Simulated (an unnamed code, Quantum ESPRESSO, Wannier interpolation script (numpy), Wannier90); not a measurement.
# Berry curvature and Hall response of CrO2, part 4 of 4

Wanted: a Wannier model of CrO2 with spin–orbit coupling, checked against the run, and its Hall response.

Quantum ESPRESSO and Wannier90; PBE, plane waves, spinors with spin–orbit coupling; Wannier interpolation.

So far. Step 9 (Interpolation on dense meshes): On the meshes from coarse to fine the spin Hall component z:xy at 300 K reads -10, -10 and -10 (hbar/e) S/cm. The value is small.

## (10) Spin Hall conductivity by postw90

Level of this step: PBE plane-wave DFT on spinors with spin-orbit coupling, PseudoDojo norm-conserving fully relativistic potentials; Wannier interpolation, rigid bands, intrinsic parts; majority spin along the axis (Wannier90).

postw90 gives one component by its own formula, as a check of size and sign.

The input, w.win:

```
(the same file with)
berry = true
berry_task = shc
shc_method = qiao
berry_kmesh = 18 18 24
shc_alpha = 1
shc_beta = 2
shc_gamma = 3
kubo_adpt_smr = false
kubo_smr_fixed_en_width = 0.1
fermi_energy_min = 9.8560
fermi_energy_max = 11.8560
fermi_energy_step = 0.1
```

Launch:

```console
$ OMP_NUM_THREADS=1 mpirun -n 8 postw90.x w > shc.out
```

The program printed:

```text
[excerpt: banners, tables of k-points and intermediate centres left out]
                                    SYSTEM
                                    ------
                              Lattice Vectors (Ang)
                    a_1     4.421000   0.000000   0.000000
                    a_2     0.000000   4.421000   0.000000
                    a_3     0.000000   0.000000   2.917000
                   Unit Cell Volume:      57.01347  (Ang^3)
                        Reciprocal-Space Vectors (Ang^-1)
                    b_1     1.421214   0.000000   0.000000
                    b_2     0.000000   1.421214   0.000000
                    b_3     0.000000   0.000000   2.153989
 *----------------------------------------------------------------------------*
 |   Site       Fractional Coordinate          Cartesian Coordinate (Ang)     |
 +----------------------------------------------------------------------------+
 | cr   1   0.00000   0.00000   0.00000   |    0.00000   0.00000   0.00000    |
 | cr   2   0.50000   0.50000   0.50000   |    2.21050   2.21050   1.45850    |
 | o    1   0.30100   0.30100   0.00000   |    1.33072   1.33072   0.00000    |
 | o    2   0.19900   0.80100   0.50000   |    0.87978   3.54122   1.45850    |
 | o    3   0.69900   0.69900   0.00000   |    3.09028   3.09028   0.00000    |
 | o    4   0.80100   0.19900   0.50000   |    3.54122   0.87978   1.45850    |
 *----------------------------------------------------------------------------*
 *-------------------------------- POSTW90 -----------------------------------*
 |  Number of Wannier Functions               :                56             |
 |  Number of electrons per state             :                 1             |
 |  Scissor shift applied to conduction bands :             0.000             |
[... cut ...]
 +----------------------------------------------------------------------------+
 | Completeness relation is fully satisfied [Eq. (B1), PRB 56, 12847 (1997)]  |
 +----------------------------------------------------------------------------+
 |                  b_k Vectors (Ang^-1) and Weights (Ang^2)                  |
 |                  ----------------------------------------                  |
 |            No.         b_k(x)      b_k(y)      b_k(z)        w_b           |
 |            ---        --------------------------------     --------        |
 +----------------------------------------------------------------------------+
 |                           b_k Directions (Ang^-1)                          |
 |                           -----------------------                          |
 |            No.           x           y           z                         |
 |            ---        --------------------------------                     |
 +----------------------------------------------------------------------------+
 Reading restart information from file w.chk :
 written on   at 01:02:29 ... done
 Reading overlaps from w.mmn in get_AA_R
 Reading spin matrices from w.spn in get_SS_R : Created
 Reading spin matrices from w.spn in get_SHC_R : Created
 Reading overlaps from w.mmn in get_SHC_R
 Properties calculated in module  b e r r y
   * Spin Hall Conductivity
     Qiao's SHC (Phys.Rev.B 98.214402)
     Fermi energy scan
 Calculation started
   k-points       wall      diff
 Interpolation grid: 18 18 24
 Using fixed smearing
       fixed smearing width    0.100 eV
 Output data files related to Spin Hall conductivity:
   * w-shc-fermiscan.dat
 All done: postw90 exiting
[key lines of the parts left out:]
|  Fermi energy     :      21 steps from    9.856 to   11.856 eV             |
```

Hardware: 8 MPI ranks of Arm Neoverse V2, shared host.

T = 0 K, mesh [18, 18, 24]. Table of spin Hall conductivity, z:xy by shift of the Fermi energy, zero at the Fermi energy typed for the model:

```
shift of the Fermi energy (eV)  spin Hall conductivity, z:xy ((hbar/e) S/cm)
                        -1.000                                          -0.8
                        -0.900                                           8.9
                        -0.800                                           3.7
                        -0.700                                         -32.5
                        -0.600                                         -68.3
                        -0.500                                          -107
                        -0.400                                          -101
                        -0.300                                          -111
                        -0.200                                         -45.8
                        -0.100                                         -15.1
                         0.000                                          -6.2
                         0.100                                            -3
                         0.200                                          -4.1
                         0.300                                            -3
                         0.400                                          -2.4
                         0.500                                          -1.6
                         0.600                                          -1.7
                         0.700                                          -1.1
                         0.800                                           0.7
                         0.900                                           1.2
                         1.000                                           1.3
```

The scan is centred on the Fermi energy typed for the model. At zero temperature and on this coarse mesh it is a rough check: at zero shift it gives -6.2, and the dense sum at 300 K gave -10 for this component. The two also damp close pairs of states differently (0.1 and 0.02 eV), which matters where spin–orbit splittings are that small.

## (11) Summary of results

```yaml
state: ferromagnetic
anomalous_hall_conductivity_at_300_k_yz_zx_xy: 0, 0, 26 S/cm
anomalous_nernst_conductivity_at_300_k_yz_zx_xy: 0, 0, 0.15 A/(m K)
spin_hall_conductivity_z_xy_spin_current_field_at_300_k: -10 (hbar/e) S/cm
wannier_functions: 56, miss along the path 2.3 meV r.m.s. near the Fermi energy
```

In words: At 300 K the intrinsic Hall conductivity along the spin axis is 26 S/cm. The spin Hall conductivity z:xy is -10 (hbar/e) S/cm, a small value. Within ±1.0 eV this spin Hall component is largest in size, about -285, with the Fermi energy shifted by -0.50 eV, and it changes sign in that range; away from zero shift the mesh wasn't checked. A shift of the Fermi energy by ±0.1 eV moves the largest component between 0.2 and 61.8 S/cm, so doping, disorder or another functional can change it much. The Nernst value follows the slope of the Hall curve: the Mott formula on that slope gives 0.15 A/(m K) against 0.15 from the full integral. The curvature on the map reaches about 0.14 Å². In the results only the spin Hall component with the spin along the moments is given; where spin–orbit splittings are small, it also hangs on the damping of close pairs (0.02 eV here). Only the intrinsic part is computed; wherever there are carriers, scattering adds side-jump and skew parts of either sign. The typed magnetic state was kept; it was not shown to be the lowest, and a real sample may order otherwise. Without a Hubbard U, semilocal functionals describe the d shells of such compounds poorly.

[Logs and program files are shortened in this print: banners, set-up blocks, solver, clock and traceback lines can be left out without a mark of their own.]

[Logs are printed without paths, hosts, clocks, repeated set-up lines and the standing remarks that a program may print on its own settings, such as how far it seeks lower states.]

[Hosts, paths, dates, database ids (printed as entryN), source tags and the programs' standing remarks are cut or masked in the printed files.]

[Where a cell is said to come from a database of computed structures, the database is the Materials Project.]

[Lattice constants of own cells that a recipe calls measured were typed without a cited source.]

[This study's Quantum ESPRESSO runs used version 7.5.]
